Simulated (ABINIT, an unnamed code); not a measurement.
## BaSi2: heat capacity C_V against temperature, fitted and tested on a withheld row

System: BaSi2, 1 Ba and 2 Si in the cell, space group P-3m1. Cell as run: a = 4.045, b = 4.045, c = 5.192 Å, angles 90.0, 90.0, 120.0°, 3 atoms.

Method: DFT PBEsol, scalar-relativistic, plane waves, PseudoDojo norm-conserving pseudopotentials (ABINIT 10.8.3). Settings shared by all rows: cutoff 21.5 Ha, 12×12×8 k-mesh, nonlocal form Legendre, Gaussian occupations, smearing width 0.01 Ha, 3×3×2 q-mesh, DOS mesh 13×13×9. ABINIT PseudoDojo and the unnamed code, library NC differ by 1.6 cm⁻¹ in the root mean square and by 4.5 cm⁻¹ at most, 1.1 % of the highest mode compared (acoustic modes at Γ left out; ABINIT's values are those before the sum rule); the two use different potentials, and the cell was not relaxed for the second set. These are harmonic frequencies at zero temperature: anharmonic shifts and linewidths and thermal expansion are left out. Spin-orbit coupling is left out, which can matter for the heavy elements here. Electron-phonon sums were run after this but are left out, since no second program bore their λ out within 30 %; a λ that a log prints is not taken as a result. The cutoff lies under the value recommended for these files.

Harmonic thermodynamic functions per atom, summed over the density of states scaled to three modes an atom; melting is ignored.

Results; the value marked ? is withheld:

```
temperature (K)  heat capacity C_V (J/mol-atom/K)
              0                              0.00
             50                              7.05
            100                             14.33
            200                             20.62
            300                             22.76
            400                                 ?
            500                             24.10
            600                             24.35
            700                             24.50
            800                             24.60
            900                             24.67
           1000                             24.72
```

Choose a law, fit it, and give the withheld heat capacity C_V (temperature = 400 K).

**Law.** At high temperature the harmonic heat capacity approaches 3R as C_V = 3R (1 − Θ²/20T² + b/T⁴), a parabola in 1/T², with Θ the second-moment Debye temperature. Only rows above 0.85 × 3R are used. In symbols, C_V = c0 + c1 w + c2 w², w = 10⁴/T², with heat capacity C_V in J/mol-atom/K.

**Fit.** Least squares on 7 rows gives c0 = 24.9328, c1 = -21.5201 and c2 = 17.6845.

```
temperature (K)         w  computed     fit  computed − fit
            300   0.11111     22.76  22.760           0.000
            500      0.04     24.10  24.100           0.000
            600  0.027778     24.35  24.349           0.001
            700  0.020408     24.50  24.501          -0.001
            800  0.015625     24.60  24.601          -0.001
            900  0.012346     24.67  24.670           0.000
           1000      0.01     24.72  24.719           0.001
```

The intercept, 24.93, stands against 3R = 24.94 J/(mol K). From the linear term, Θ = √(−20 × 10⁴ c1 / c0) = 415 K.

**Prediction.** At temperature = 400 K, w = 0.0625, so the law predicts 23.657 J/mol-atom/K. The computed value is 23.65 J/mol-atom/K, within one unit of its last digit of the prediction. The row lies between fitted rows, so this is an interpolation. The miss is of the size of the rounding of the printed values.

Measured cost of this study's runs, whether or not they are used above (ABINIT, PBEsol, BaSi2, 3 atoms, k-mesh 12×12×8, cutoff 21.5 Ha), on shared hosts:

| run | q-mesh | hardware | wall time |
| --- | --- | --- | --- |
| single point | – | 16 MPI ranks of Arm Neoverse V1 | 13 s |
| phonons by linear response | 3×3×2 | 16 MPI ranks of Arm Neoverse V1 | 26 min |
| phonon density of states | 3×3×2 | 1 thread of Arm Neoverse V1 | 0.68 s |

Each time is that of one step. Some steps read the files of earlier runs, which need not all be listed here.

[Host names and launcher messages were left out of these logs when they were recorded.]

[Logs are printed without paths, hosts, clocks, repeated set-up lines and the standing remarks that a program may print on its own settings, such as how far it seeks lower states.]

[Hosts, paths, dates, database ids (printed as entryN), source tags and the programs' standing remarks are cut or masked in the printed files.]
